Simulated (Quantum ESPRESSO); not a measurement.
## Wannier-interpolated electron–phonon scattering in Pd (Fm-3m)

Aim: the electron–phonon coupling and the phonon-limited resistivity of Pd (Fm-3m), by Wannier interpolation to fine meshes.

Main program and level: Quantum ESPRESSO 7.5; DFT PBEsol, scalar-relativistic, plane waves, PseudoDojo 0.4.1 norm-conserving pseudopotentials.

**What experiment says.**

For Pd (bulk crystal), “Nearly itinerant ferromagnetism in CaNi2 and CaNi3” (2012, arxiv:1204.6355) quotes earlier work: Sommerfeld coefficient γ (elemental Pd, earlier literature) 9.45 mJ/(mol K²).

In doubt: a PseudoDojo file used here is known to give poor structures and forces, which bears on pressures, cells, forces and phonons.

### 1. Set-up

Symmetry: Fm-3m, No. 225, cubic system. Conventional cell: a = 3.893 Å, b = 3.893 Å, c = 3.893 Å, α = 90.00°, β = 90.00°, γ = 90.00°. Nearest to Pd lie 12 Pd at 2.75 Å.

### 2. Relaxation

The cell is relaxed under the functional used for all that follows.

Contents of relax.in:

```
&control
   calculation = 'vc-relax'
   prefix = 'x'
   outdir = './tmp'
   pseudo_dir = './pseudo'
   tprnfor = .true.
   tstress = .true.
   etot_conv_thr = 1.0d-05
   forc_conv_thr = 4.0d-04
/
&system
   ibrav = 0
   nat = 1
   ntyp = 1
   ecutwfc = 82.0
   occupations = 'smearing'
   smearing = 'mv'
   degauss = 0.02
/
&electrons
   conv_thr = 1.0d-11
/
&ions
/
&cell
   press_conv_thr = 0.4
/
ATOMIC_SPECIES
 Pd    106.4200  Pd.upf
CELL_PARAMETERS angstrom
     0.000000000    1.946500000    1.946500000
     1.946500000    0.000000000    1.946500000
     1.946500000    1.946500000    0.000000000
ATOMIC_POSITIONS crystal
 Pd     0.000000000   0.000000000   0.000000000
K_POINTS automatic
 12 12 12 0 0 0
```

On the command line:

```bash
$ OMP_NUM_THREADS=1 mpirun -n 8 pw.x -nk 8 -in relax.in > relax.out
```

The log of the run:

```text
Program PWSCF v.7.5

     This program is part of the open-source Quantum ESPRESSO suite
     for quantum simulation of materials; please cite
         "P. Giannozzi et al., J. Phys.:Condens. Matter 21 395502 (2009);
         "P. Giannozzi et al., J. Phys.:Condens. Matter 29 465901 (2017);
         "P. Giannozzi et al., J. Chem. Phys. 152 154105 (2020);
     in publications or presentations arising from this work. More details at

     Message from routine setup:
     using ibrav=0 with symmetry is DISCOURAGED, use correct ibrav instead

     G-vector sticks info
     --------------------
     sticks:   dense  smooth     PW     G-vecs:    dense   smooth      PW
     Sum         595     595    199                 9841     9841    1807

     Using Slab Decomposition

     bravais-lattice index     =            0
     lattice parameter (alat)  =       5.2020  a.u.
     unit-cell volume          =      99.5382 (a.u.)^3
     number of atoms/cell      =            1
     number of atomic types    =            1
     number of electrons       =        18.00
     number of Kohn-Sham states=           13
     kinetic-energy cutoff     =      82.0000  Ry
     charge density cutoff     =     328.0000  Ry
     scf convergence threshold =      1.0E-11
     mixing beta               =       0.7000
     number of iterations used =            8  plain     mixing
     energy convergence thresh.=      1.0E-05
     force convergence thresh. =      4.0E-04
     press convergence thresh. =      4.0E-01
     Exchange-correlation= PBESOL
                           (   1   4  10   8   0   0   0)
     nstep                     =           50

     celldm(1)=   5.201975  celldm(2)=   0.000000  celldm(3)=   0.000000
     celldm(4)=   0.000000  celldm(5)=   0.000000  celldm(6)=   0.000000

     crystal axes: (cart. coord. in units of alat)
               a(1) = (   0.000000   0.707107   0.707107 )
               a(2) = (   0.707107   0.000000   0.707107 )
               a(3) = (   0.707107   0.707107   0.000000 )
[...]
number of Kohn-Sham states=           13
     number of k points=    72  Marzari-Vanderbilt smearing, width (Ry)=  0.0200
     estimated scf accuracy    <       0.27785238 Ry
     estimated scf accuracy    <       0.23649802 Ry
     estimated scf accuracy    <       0.00093347 Ry
     estimated scf accuracy    <       0.00002224 Ry
     estimated scf accuracy    <       0.00000052 Ry
     estimated scf accuracy    <       0.00000011 Ry
     estimated scf accuracy    <          3.7E-10 Ry
     estimated scf accuracy    <          4.1E-11 Ry
     the Fermi energy is    20.1249 ev
!    total energy              =    -269.72693857 Ry
     estimated scf accuracy    <          1.6E-14 Ry
     convergence has been achieved in  11 iterations
          total   stress  (Ry/bohr**3)                   (kbar)     P=       -0.20
   JOB DONE.
```

Wall time 7.7 s (8 MPI ranks of Arm Neoverse V2, shared host); 61 s of CPU time.

Numbers from this step:

```yaml
free_energy: -3669.8220 eV
pressure: -0.02 GPa
volume_per_atom: 14.49 Å³/atom
```

The volume ends at 14.49 Å³ an atom, -1.8 % from the start.

### 3. Ground state

Linear response needs a tightly converged ground state.

Contents of scf.in:

```
&control
   calculation = 'scf'
   prefix = 'x'
   outdir = './tmp'
   pseudo_dir = './pseudo'
   tprnfor = .true.
   tstress = .true.
/
&system
   ibrav = 0
   nat = 1
   ntyp = 1
   ecutwfc = 82.0
   occupations = 'smearing'
   smearing = 'mv'
   degauss = 0.02
/
&electrons
   conv_thr = 1.0d-12
/
ATOMIC_SPECIES
 Pd    106.4200  Pd.upf
CELL_PARAMETERS angstrom
     0.000000000    1.934836600    1.934836600
     1.934836600    0.000000000    1.934836600
     1.934836600    1.934836600    0.000000000
ATOMIC_POSITIONS crystal
 Pd     0.000000000   0.000000000   0.000000000
K_POINTS automatic
 12 12 12 0 0 0
```

On the command line:

```bash
$ OMP_NUM_THREADS=1 mpirun -n 8 pw.x -nk 8 -in scf.in > scf.out
```

The log of the run:

```text
[banner, memory and clock lines left out]
[...]
number of Kohn-Sham states=           13
     number of k points=    72  Marzari-Vanderbilt smearing, width (Ry)=  0.0200
     estimated scf accuracy    <       0.27100607 Ry
     estimated scf accuracy    <       0.22095438 Ry
     estimated scf accuracy    <       0.00091908 Ry
     estimated scf accuracy    <       0.00002131 Ry
     estimated scf accuracy    <       0.00000038 Ry
     estimated scf accuracy    <       0.00000009 Ry
     estimated scf accuracy    <          2.2E-10 Ry
     estimated scf accuracy    <          3.3E-11 Ry
     estimated scf accuracy    <          5.0E-12 Ry
     the Fermi energy is    20.1249 ev
!    total energy              =    -269.72693857 Ry
     estimated scf accuracy    <          1.6E-13 Ry
     convergence has been achieved in  10 iterations
          total   stress  (Ry/bohr**3)                   (kbar)     P=       -0.20
```

The job ended after 2.7 s (8 MPI ranks).

This step gave:

* Fermi energy: 20.12 eV

The Fermi level lies at 20.12 eV and the pressure is -0.02 GPa.

[end of part 1 of 4]

[The logs of pw.x and epw.x are selected lines.]

[Logs are printed without paths, hosts, clocks, repeated set-up lines and the standing remarks that a program may print on its own settings, such as how far it seeks lower states.]

[Hosts, paths, dates, database ids (printed as entryN), source tags and the programs' standing remarks are cut or masked in the printed files.]
